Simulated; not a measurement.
# Charge state +2 of V_O (site 1) in ZrO2 (Pca2_1), part 2 of 2

Aim: the structure, spin and electronic states of V_O (site 1) in ZrO2 (Pca2_1) with charge +2. The model is a cell of 144 host atoms with 1 O taken out.

Plane-wave PAW DFT, PBEsol and PBE0; relaxation and single points of a defect supercell at fixed charge in a uniform background.

So far. Step 3 (Levels and charges at this geometry): Under PBEsol at one point at (¼, ¼, ¼), the highest filled state is spread over 49 of 143 atoms, and the lowest empty one, 3.43 eV above it, is spread over 14 of 143 atoms.

## (4) Geometry, PBE0

Level of this step: plane-wave PAW DFT, PBE0; relaxation of all atoms of a supercell at fixed charge in a uniform background.

A change of functional changes the forces, most of all where a carrier localises, so the structure is relaxed again under PBE0.

The sampling is now the zone centre alone.

Input file qp2.hrelax/input.yaml:

```yaml
crystal:
  checkpoint: "../qp2.relax.run"
  host: checkpoint
total_charge: 2
basis:
  ecutwfc: 420
  xc_grid: 2
hamiltonian:
  xc: pbe0
kpoints:
  mp_grid: { grid: [1, 1, 1] }
scf:
  occupations: { method: fixed }
  max_iter: 60
output:
  forces: true
  charged_corrections:
    epsilon: [5.42, 5.73, 5.43]
    static_epsilon: [22.57, 28.82, 27.19]
    defect_position: [0.449356, 0.46632, 0.53537]
relax:
  f_tol: 0.03
  max_steps: 40
  escape_saddle: false
checkpoint:
  read: "../qp2.relax.run"
  write: "../qp2.hrelax.run"
  compress: false
  write_wavefunctions: true
  write_every: 100000
```

The run is started by

```sh
dft run input.yaml --threads 32 --pin off --max-ram 131891MiB --backend cuda --events-out ev --progress --plain --runs-dir out
```

Numbers of over 12 decimals in the logs are rounded to 6 here.

The program printed:

```text
[...]
Warning: checkpoint.read: hamiltonian.xc differs: saved pbesol, current pbe0; the SCF iterates under this deck's functional from the saved state
[...]
davidson cushion auto → on  (no smearing: the cushion is to keep the highest requested band from converging to the state above it; pin scf.eigensolver.cushion to override)
[...]
Crystal: 143 atoms, lattice volume = 1615.223 Å³
Basis set: ecut = 420 eV, 31607 PW (Γ), exchange–correlation on 144×160×216 points (8 copies of the dense FFT grid, shifted against one another)
Bands: 715, of which v1, the nominal top of the filled ones, is band 572 counted from 1 (571 counted from 0)
Symmetry: 1 space group operations
[...]
k-points: 1
[...]
SCF iter   2: F=—  HF=-255006.850532 eV  |Δ(HF+E_count)|=   3.95e-1  Δρ=1.30e-2  dr2=2.42e0  Hψ=2095
[...]
Free energy (F): -255106.559885 eV
[...]
Internal energy: -255106.559885 eV  (E = F + TS)
E sigma→0 (E₀):  -255106.559885 eV
Fermi energy:    9.853956 eV
[...]
--- Forces (eV/Å), atoms counted from 1 ---
  atom   1  Zr     0.00451285     0.00246445     0.00206267
  atom   2  Zr     0.00160552    -0.00223280    -0.00206405
  [... 4 atoms left out ...]
  [... 137 more lines of this table ...]
  max |Σ_I F_I| component: 7.93e-5 eV/Å
[...]
--- Band table (eV) ---
[...]
guard bands above this table: 65 of the run's 715 bands. The solve was not asked for them (output.publish_guard_bands: true or output.eigenvalues: true publishes all)
--- Relaxed structure (6 steps of the walk, 6 accepted, 0 SCFs on fresh bases) ---
  F+E_penalty+E_count = -255106.55988461 eV   max|allowed force component| = 1.469e-2 eV/Å
  atoms:
    - { symbol: Zr, position: [0.083037, 0.865231, 0.249573] }
    - { symbol: Zr, position: [0.331467, 0.366007, 0.249979] }
    [... 4 atoms left out ...]
  [... 137 more lines of this table ...]
```

It took 40 s on 1 × NVIDIA GB200 with 32 threads of Arm Neoverse V2, shared host; peak memory 3.3 GiB.

Step by step:

```tsv
step	energy less that of the first step (eV)	largest force component (eV/Å)
1	0.0000	0.1459
2	-0.0252	0.0944
3	-0.0350	0.0562
4	-0.0405	0.0640
5	-0.0451	0.0147
6	-0.0451	0.0147
```

The atoms that moved most (Å):

```tsv
atom	dx	dy	dz	length
O65	0.021	0.017	-0.026	0.037
O68	0.016	-0.019	-0.017	0.030
O59	-0.013	0.014	-0.016	0.025
O12	-0.013	0.016	-0.013	0.024
O67	0.014	-0.019	-0.002	0.024
O36	-0.011	-0.013	-0.016	0.023
O60	-0.010	-0.014	-0.015	0.023
O69	0.011	-0.015	-0.012	0.023
```

The largest force component ends at 0.0147 eV/Å, within the tolerance of 0.03 eV/Å. The energy fell by 0.05 eV.

Neighbours of the ideal centre at the end:

```tsv
atom	distance (Å)
O104	2.202
Zr28	2.295
Zr102	2.350
Zr26	2.373
O108	2.434
O65	2.535
O36	2.665
O34	2.685
```

## (5) Levels and charges at this geometry

This run also reports how far each state near the gap is spread.

Input file qp2.hyb/input.yaml:

```yaml
crystal:
  checkpoint: "../qp2.hrelax.run"
  host: checkpoint
total_charge: 2
basis:
  ecutwfc: 420
  xc_grid: 2
hamiltonian:
  xc: pbe0
kpoints:
  mp_grid: { grid: [1, 1, 1] }
scf:
  occupations: { method: fixed }
  max_iter: 60
output:
  forces: true
  charged_corrections:
    epsilon: [5.42, 5.73, 5.43]
    static_epsilon: [22.57, 28.82, 27.19]
    defect_position: [0.449356, 0.46632, 0.53537]
  eigenvalues: true
  eigenstates: { localisation: true }
checkpoint:
  read: "../qp2.hrelax.run"
  write: "../qp2.hyb.run"
  compress: false
  write_wavefunctions: false
  write_every: 100000
```

The program printed:

```text
[...]
GPU FFT provider: cuFFT
GPU libraries: cuBLAS 13.8.1, cuFFT 12.4.0, cuSOLVER 12.3.2
[...]
Crystal: 143 atoms, lattice volume = 1615.223 Å³
Basis set: ecut = 420 eV, 31607 PW (Γ), exchange–correlation on 144×160×216 points (8 copies of the dense FFT grid, shifted against one another)
Bands: 715, of which v1, the nominal top of the filled ones, is band 572 counted from 1 (571 counted from 0)
Symmetry: 1 space group operations
[...]
k-points: 1
[...]
Stability of the state it starts from, as read at its close in the unpolarized treatment: not read, because the functional holds exact exchange (a hybrid, or Hartree-Fock), whose exchange loop this test does not read (fock_operator)
[...]
GPU buffer pool allocated for 622080 grid points (all kernels)
[...]
Frozen-core exchange: fock
[...]
SCF iter   2: F=-255106.559885 eV  HF=-255106.559885 eV  |Δ(HF+E_count)|=  2.62e-10  Δρ=2.82e-7  dr2=3.44e-9 sched 1.00e-12)  Hψ=1579
SCF 1 converged in 2 iterations: F = -255106.559885 eV  dr2 = 3.44e-9
  Residual-converged pass: ⟨swp⟩=2.0  Hψ=1143  notcnv=0  max |occ|·‖R‖ = 5.0e-6 eV (tolerance 6.7e-6 eV)  dr2=3.81e-9  dr2_onsite=6.36e-11  max |Δocc| = 0.0e0
[...]
hybrid outer 1: dexx = +5.757e-10 eV, tail = 7.20e-9 eV
[...]
SCF 2 converged in 3 iterations: F = -255106.559885 eV  dr2 = 3.60e-11
[...]
Free energy (F): -255106.559885 eV
[...]
Internal energy: -255106.559885 eV  (E = F + TS)
E sigma→0 (E₀):  -255106.559885 eV
Fermi energy:    9.853956 eV
[...]
--- Forces (eV/Å), atoms counted from 1 ---
  atom   1  Zr     0.00451443     0.00245796     0.00205910
  atom   2  Zr     0.00160784    -0.00222575    -0.00206838
  [... 4 atoms left out ...]
  [... 137 more lines of this table ...]
  max |Σ_I F_I| component: 1.13e-4 eV/Å
[...]
--- Band table (eV) ---
[...]
```

It took 10 s on 1 × NVIDIA GB200 with 32 threads; peak memory 3.3 GiB.

Under PBE0 at the zone centre alone, the highest filled state is spread over 54 of 143 atoms, and the lowest empty one, 5.67 eV above it, is spread over 13 of 143 atoms.

From the caveats of place-levels on the PBE0 run of this state at the zone centre alone, each cut to its opening words:

- charge +2: how wide its charge is, is not read beside other atoms or cores, and a band state would take no correction
- charge +2: its only k-point is the zone centre, where a defect's energies can be off by tenths of an eV or more

## (6) Summary of results

```json
{"charge": "+2", "total moment": "none, the run has no spin polarisation", "energy gained in the first finished relaxation of this state as set up": "4.36 eV, from the randomly displaced start", "largest displacement from the ideal sites (PBE0)": "0.35 Å, counted against the far atoms", "atoms nearest to the centre (PBE0)": "O 2.20, Zr 2.29, Zr 2.35, Zr 2.37, O 2.43, O 2.53 Å", "correction by place-levels, image charge and alignment (PBE0)": "0.17 eV", "highest filled state at the first k-point (PBEsol, one point at (¼, ¼, ¼))": "spread over 49 of 143 atoms", "lowest empty state at the first k-point (PBEsol, one point at (¼, ¼, ¼))": "3.43 eV above it, spread over 14 of 143 atoms", "highest filled state at the first k-point (PBE0, zone centre alone)": "spread over 54 of 143 atoms", "lowest empty state at the first k-point (PBE0, zone centre alone)": "5.67 eV above it, spread over 13 of 143 atoms"}
```

What this shows: At charge +2 the cell relaxes by 4.36 eV from its start (a figure that depends in part on that start) in its first finished relaxation; after the last one (PBE0) atoms stand up to 0.35 Å from the ideal sites; at the first k-point (PBEsol, one point at (¼, ¼, ¼)) the highest filled state is spread over 49 of 143 atoms and the lowest empty one lies 3.43 eV above it. place-levels (PBE0) holds charge +2 at 0 μB, and puts (+2/+1) at 4.07 eV above the valence top, with a gap of 6.31 eV. The energy fell by 4.363 eV from the randomly displaced start; against the sites as typed, O104 ends farthest off, by 0.33 Å. Under PBE0, first to last step the energy falls by 0.045 eV; the largest move, 0.037 Å, is that of O65. What this leaves open (PBE0 results): sampling at the zone centre alone can move energies of charged and open-shell states by tenths of an eV or more in cells of this size.

[Logs are printed without paths, hosts, clocks, repeated set-up lines and the standing remarks that a program may print on its own settings, such as how far it seeks lower states.]

[Hosts, paths, dates, database ids (printed as entryN), source tags and the programs' standing remarks are cut or masked in the printed files.]

[A defect's name tells the site on which it was built; relaxed atoms can leave that site.]

[For some hosts the program warned that the k-mesh of the response run may be too coarse for force constants and the static dielectric constant; such warnings are not shown here.]
